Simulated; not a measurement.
# ZrO2 (P4_2/nmc): how G0W0 depends on its starting point, part 2 of 2

How much of the starting functional survives in the G0W0 gap of ZrO2 (P4_2/nmc)?

G0W0 on several functionals, plane waves, PAW. Known limits of the many-body steps: not at the basis limit; no spin-orbit coupling.

So far. Step 2 (G0W0 on PBE): The gap on the mesh goes from 4.03 eV to 5.50 eV, a correction of +1.47 eV. Between the two edge states, bare exchange in place of the xc potential would open the gap by 11.45 eV, and correlation takes back 9.98 eV.

In doubt: masses and optical values from hybrid runs of this build are listed as unsure (steps 3, 4), which bears on the screening that GW takes from such a start.

### 3. G0W0 on HSE06

The same correction from a different start measures what one shot leaves open.

This step: G0W0 on HSE06, plane waves, PAW; PAW set soft_1.

Input file input.yaml:

```yaml
crystal:
  lattice:
    - [3.5961, 0.0, 0.0]
    - [0.0, 3.5961, 0.0]
    - [0.0, 0.0, 5.177]
  atoms:
    - { symbol: Zr, position: [0.0, 0.0, 0.0] }
    - { symbol: Zr, position: [0.5, 0.5, 0.5] }
    - { symbol: O, position: [0.0, 0.5, 0.203] }
    - { symbol: O, position: [0.0, 0.5, 0.703] }
    - { symbol: O, position: [0.5, 0.0, 0.297] }
    - { symbol: O, position: [0.5, 0.0, 0.797] }
kpoints:
  mp_grid: { grid: [6, 6, 4] }
hamiltonian:
  xc: hse06
  pseudopotentials: { kind: paw, paw: { folder: soft_1 } }
scf:
  occupations: { method: fixed }
gw:
  n_empty_bands: 246
  ecut_chi: 138
  qp_bands: [v2, c2]
  qp_kpoints: band_edges
  screening: { model: contour_deformation }
```

On the command line:

```
> dft run input.yaml --threads 3 --pin off --max-ram 92160MiB --backend cuda --events-out ev --progress --plain --runs-dir out --devices 1 --max-vram 13GiB
```

Numbers of over 12 decimals in the logs are rounded to 6 here.

Log:

```text
GPUs: using 1 of 1 available (devices: 1).
[...]
davidson cushion auto → on  (no smearing: the cushion is to keep the highest requested band from converging to the state above it; pin scf.eigensolver.cushion to override)
[...]
GPU FFT provider: cuFFT
GPU libraries: cuBLAS 13.8.2, cuFFT 12.4.0, cuSOLVER 12.3.4
Crystal: 6 atoms, lattice volume = 66.949 Å³
Basis set: ecut = 420 eV, 1297 PW (Γ)
Bands: 30, of which v1, the nominal top of the filled ones, is band 24 counted from 1 (23 counted from 0)
Symmetry: 16 space group operations
[...]
k-points: 30 of 144
[...]
GPU buffer pool allocated for 22500 grid points (all kernels)
[...]
SCF iter   1: F=—  HF=-10647.955919 eV  |F-HF|=—  |Δ(HF+E_count)|=         —  Δρ=5.85e-2  dr2=2.18e0  ethr=1.00e-1  ⟨swp⟩=3.5  Hψ=2630  notcnv=0
[...]
SCF iter   4: F=—  HF=-10647.881509 eV  |F-HF|=—  |Δ(HF+E_count)|=   8.60e-3  Δρ=3.12e-3  dr2=3.75e-3  ethr=8.74e-6  ⟨swp⟩=3.9  Hψ=4659  notcnv=0
eigensolver tolerance schedule: the retry pair's looser diagonalisation over-reported the residual by 0.12 of it (diagonalisation noise at 0.12 of the residual, at the tolerance the schedule requests for it); recorded, not acted on — ethr = c·dr2/N_el stays at c = 1.0e-1
SCF iter   5: F=-10647.882518 eV  HF=-10647.882783 eV  |F-HF|=2.66e-4  |Δ(HF+E_count)|=   1.27e-3  Δρ=6.97e-4  dr2=3.19e-4  ethr=7.81e-6  ⟨swp⟩=3.3  Hψ=2668  notcnv=0
SCF 1 stopped early in 5 iterations: F = -10647.882518 eV  dr2 = 3.19e-4
[...]
GPU FFT provider: cuFFT
GPU libraries: cuBLAS 13.8.2, cuFFT 12.4.0, cuSOLVER 12.3.4
[...]
Free energy (F): -10652.233154 eV
Frozen-core exchange: fock
[...]
Internal energy: -10652.233154 eV  (E = F + TS)
E sigma→0 (E₀):  -10652.233154 eV
Fermi energy:    10.206886 eV
[...]
--- Band table (eV; the first three rows and the last of 30) ---
  k-point 0: bands = [... 20 lower, 9.6952, 10.0805, 10.1123, 10.1123, 15.8866, 16.3878, 17.0372]
  k-point 1: bands = [... 20 lower, 9.3232, 9.3232, 10.1596, 10.1596, 16.0610, 16.6413, 17.0429]
  k-point 2: bands = [... 20 lower, 9.6488, 9.6488, 10.2069, 10.2069, 16.5185, 16.5185, 17.0807]
  k-point 29: bands = [... 20 lower, 8.7559, 8.7559, 10.2015, 10.2015, 17.1495, 17.1495, 17.5265]
  guard bands above this table: 3 of the run's 30 bands. The solve was not asked for them (output.publish_guard_bands: true or output.eigenvalues: true publishes all)
[...]
0    23     10.1123   -25.7750     4.0897   -21.8089  0.7912    10.2358    10.2359  root
     0    24     10.1123   -25.7750     4.0897   -21.8089  0.7912    10.2358    10.2359  root
     0    25     15.8866   -10.2224    -5.0677   -15.8677  0.8326    16.4666    16.4642  root
     0    26     16.3878   -10.4547    -4.7029   -15.7007  0.8282    16.9330    16.9309  root
     1    23     10.1596   -25.8548     4.0935   -21.8919  0.7911    10.2901    10.2902  root
     1    24     10.1596   -25.8548     4.0935   -21.8919  0.7911    10.2901    10.2902  root
     1    25     16.0610   -10.2539    -5.1377   -15.9756  0.8309    16.6475    16.6450  root
     1    26     16.6413   -10.7766    -4.7873   -16.1368  0.8250    17.2167    17.2143  root
[...]
29    23     10.2015   -26.2668     4.0622   -22.3674  0.7938    10.3641    10.3644  root
    29    24     10.2015   -26.2668     4.0622   -22.3674  0.7938    10.3641    10.3644  root
    29    25     17.1495   -10.9976    -5.3878   -17.0191  0.8170    17.7869    17.7833  root
    29    26     17.1495   -10.9976    -5.3878   -17.0191  0.8170    17.7869    17.7833  root
```

Elapsed: 72 s, on 1 × NVIDIA H100 80GB HBM3 (shared by 6 runs) with 3 threads of AMD EPYC 7R13 (Zen 3), shared host; peak memory 2 GiB.

Numbers from this step:

| Property | Result |
| --- | --- |
| bands summed | 270 |
| RPA ε∞ on this mesh (eigenvalues) | 3.969, 4.309, 4.309 |
| plane waves in the screening matrix | 237 |
| q-points in the mesh | 144 |
| G0W0 gap on the mesh | 6.100 eV |
| k of the valence top | -0.5, -0.5, -0.5 |
| k of the conduction bottom | 0, 0, 0 |
| starting gap on the mesh | 5.680 eV |
| Z at the valence top | 0.7938 |
| Z at the conduction bottom | 0.8326 |
| least direct G0W0 gap on the computed points | 6.228 eV |

Against the run with 6×6×4 mesh, 246 empty bands, screening to 138 eV, PAW set soft_1 files on PBE, the gap moves by +0.60 eV, while the start moved by +1.65 eV.

### 4. G0W0 on PBE0

This step: G0W0 on PBE0, plane waves, PAW; PAW set soft_1.

input.yaml, as its differences from that of step 3:

```diff
@@ -15,3 +15,3 @@
 hamiltonian:
-  xc: hse06
+  xc: pbe0
   pseudopotentials: { kind: paw, paw: { folder: soft_1 } }
```

Log:

```text
GPUs: using 1 of 1 available (devices: 1).
[...]
GPU FFT provider: cuFFT
GPU libraries: cuBLAS 13.8.2, cuFFT 12.4.0, cuSOLVER 12.3.4
Crystal: 6 atoms, lattice volume = 66.949 Å³
Basis set: ecut = 420 eV, 1297 PW (Γ)
Bands: 30, of which v1, the nominal top of the filled ones, is band 24 counted from 1 (23 counted from 0)
Symmetry: 16 space group operations
[...]
k-points: 30 of 144
[...]
1    25     16.4376   -10.2382    -5.0120   -15.5720  0.8397    16.7600    16.7593  root
     1    26     17.0236   -10.7589    -4.6609   -15.7232  0.8343    17.3277    17.3271  root
[...]
29    23      9.8226   -26.2790     3.9457   -22.7639  0.8036    10.2520    10.2532  root
    29    24      9.8226   -26.2790     3.9457   -22.7639  0.8036    10.2520    10.2532  root
    29    25     17.5376   -10.9817    -5.2455   -16.6023  0.8270    17.9138    17.9128  root
    29    26     17.5376   -10.9817    -5.2455   -16.6023  0.8270    17.9138    17.9128  root
[key lines of the parts left out:]
Free energy (F): -10652.049451 eV
Fermi energy:    9.823399 eV
```

It took 67 s on 1 × NVIDIA H100 80GB HBM3 (shared by 6 runs) with 3 threads; peak memory 2 GiB.

This step gave:

```yaml
bands_summed: 270
rpa_eps_infinity_on_this_mesh_eigenvalues: 3.770, 4.072, 4.072
plane_waves_in_the_screening_matrix: 237
g0w0_gap_on_the_mesh: 6.323 eV
k_of_the_valence_top: -0.5, -0.5, -0.5
k_of_the_conduction_bottom: 0, 0, 0
starting_gap_on_the_mesh: 6.437 eV
least_direct_g0w0_gap_on_the_computed_points: 6.455 eV
```

Against the run with 6×6×4 mesh, 246 empty bands, screening to 138 eV, PAW set soft_1 files on HSE06, the gap moves by +0.22 eV, while the start moved by +0.76 eV.

### 5. Side by side

All on the 6×6×4 mesh with 246 empty bands and screening to 138 eV. Times are wall times on 1 × NVIDIA H100 80GB HBM3 (shared by 6 runs) with 3 threads of AMD EPYC 7R13 (Zen 3), shared host. The host was busy with other work, so they are no guide to cost.

| start | starting gap (eV) | shift (eV) | G0W0 gap (eV) | RPA ε∞ (harmonic mean) | Z (valence, conduction) | time |
| --- | --- | --- | --- | --- | --- | --- |
| PBE | 4.03 | +1.47 | 5.50 | 5.31 | 0.76, 0.80 | 44 s |
| HSE06 | 5.68 | +0.42 | 6.10 | 4.19 | 0.79, 0.83 | 72 s |
| PBE0 | 6.44 | −0.11 | 6.32 | 3.97 | 0.80, 0.84 | 67 s |

How the two edges are built up, in eV (the quasiparticle level is the starting level plus Σx plus Σc less Vxc):

| run | edge | start | Σx | Σc | Vxc | Z | QP |
| --- | --- | --- | --- | --- | --- | --- | --- |
| PBE | valence top | 11.25 | -26.44 | 4.58 | -21.34 | 0.76 | 10.73 |
| PBE | conduction bottom | 15.29 | -10.60 | -5.40 | -16.95 | 0.80 | 16.24 |
| HSE06 | valence top | 10.20 | -26.27 | 4.06 | -22.37 | 0.79 | 10.36 |
| HSE06 | conduction bottom | 15.89 | -10.22 | -5.07 | -15.87 | 0.83 | 16.46 |
| PBE0 | valence top | 9.82 | -26.28 | 3.95 | -22.76 | 0.80 | 10.25 |
| PBE0 | conduction bottom | 16.26 | -10.21 | -4.95 | -15.47 | 0.84 | 16.58 |

For a hybrid start, Vxc holds its share of exact exchange.

### 6. Summary of results

| Property | Result |
| --- | --- |
| G0W0@PBE | 5.50 eV (start 4.03 eV) |
| G0W0@HSE06 | 6.10 eV (start 5.68 eV) |
| G0W0@PBE0 | 6.32 eV (start 6.44 eV) |
| known limits | not at the basis limit; no spin-orbit coupling |

The starting gaps span 2.40 eV and the G0W0 gaps 0.82 eV. Between PBE and PBE0, 0.82 eV of the 2.40 eV survives, 34 %. PBE0 screens less than PBE (ε∞ 3.97 against 5.31). Of the 0.82 eV by which its G0W0 gap is higher, the correlation part gives +1.09 eV, and exchange with the one-particle terms, which follow the orbitals, −0.27 eV. On PBE0 the correction is negative: that start lies above its own G0W0 value. The smallest correction, −0.11 eV, is on PBE0, the start nearest to reproducing itself. Bands and cutoff are finite, so the gap is not at the basis limit. The miss can reach some tenths of an eV and take either sign; the mesh is an error of its own. The many-body steps are scalar-relativistic: spin-orbit coupling is not in them.

[Paths, hosts, dates, memory and timing lines, banners, echoed tables and standing remarks are left out of the program output.]

[Logs are printed without paths, hosts, clocks, repeated set-up lines and the standing remarks that a program may print on its own settings, such as how far it seeks lower states.]

[Runs of the session that timed out or met a known fault of the program may be left out.]

[Cells called generated may have been cut or substituted from an entry of the Crystallography Open Database or the Materials Project.]

[Hosts, paths, dates, database ids (printed as entryN), source tags and the programs' standing remarks are cut or masked in the printed files.]
